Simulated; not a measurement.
## ZnSe (Stilleite, F-43m): optical mode 3 T2, moving along [-110] against strain, fitted and tested on a withheld row

System: ZnSe (Stilleite, F-43m), 1 Zn and 1 Se in the cell. From the study “ZnSe (Stilleite, F-43m): modes against uniaxial strain along [110]”.

Method: DFT PBE, scalar-relativistic, plane waves, PAW; PAW set soft_1. Settings shared by all rows: cutoff 420 eV. With the field response the log warns that the k mesh is coarse for the force constants too, so the frequencies are to be taken as unconverged. These are harmonic frequencies at zero temperature: anharmonic shifts, linewidths and thermal expansion are left out. Only the zone centre was solved, so an instability at another wavevector cannot show here.

Without the LO-TO term; optical modes are counted from below at rest and tracked from member to member by their patterns, and modes that stay within 0.3 cm⁻¹ of each other stand once; labels, where given, are those at rest; the edges not held and the atoms are relaxed in each cell.

The table, with one value held back:

```tsv
strain (%)	optical mode 3 T2, moving along [-110] (cm⁻¹)
-4	196.29
-3	195.66
-2	195.17
-1	?
0	194.64
1	194.51
2	194.58
3	194.79
4	195.14
```

Q: What optical mode 3 T2, moving along [-110] should the row at strain = -1 % hold? Fit a suitable law to the other rows.

**Law.** A mode that keeps its pattern shifts smoothly with strain, linearly at first; a cubic holds the slope and its change. In symbols, ω = c0 + c1 x + c2 x² + c3 x³, x in %, with optical mode 3 T2, moving along [-110] in cm⁻¹.

**Fit.** Least squares on 8 rows gives c0 = 194.608, c1 = -0.15018, c2 = 0.068902 and c3 = 4.2969e-4.

```tsv
strain (%)	computed	fit	computed − fit
-4	196.29	196.284	0.006
-3	195.66	195.667	-0.007
-2	195.17	195.181	-0.011
0	194.64	194.608	0.032
1	194.51	194.527	-0.017
2	194.58	194.587	-0.007
3	194.79	194.789	0.001
4	195.14	195.137	0.003
```

At zero strain the mode shifts by -0.15 cm⁻¹, or -0.0772 %, for each percent of strain.

**Prediction.** At strain = -1 % the law predicts 194.827 cm⁻¹. The computed value is 194.81 cm⁻¹, 0.017 below the prediction (under 0.1 % of it). The row lies between fitted rows, so this is an interpolation. The miss is about equal to the rms residual of the fit, 0.014.

Measured cost of this study's runs, whether or not they are used above (PBE, ZnSe, 2 atoms, cutoff 420 eV), all on 4 threads of Arm Neoverse V2, shared host:

| run | k-mesh | runs | wall time |
| --- | --- | --- | --- |
| cell relaxation | 8×8×8 | 1 | 2.7 s |
| cell relaxation | 12×12×12 | 9 | 3.3 to 27 s each |
| DFPT phonons | 12×12×12 | 9 | 44 to 47 s each |

[Logs are printed without paths, hosts, clocks, repeated set-up lines and the standing remarks that a program may print on its own settings, such as how far it seeks lower states.]

[Hosts, paths, dates, database ids (printed as entryN), source tags and the programs' standing remarks are cut or masked in the printed files.]
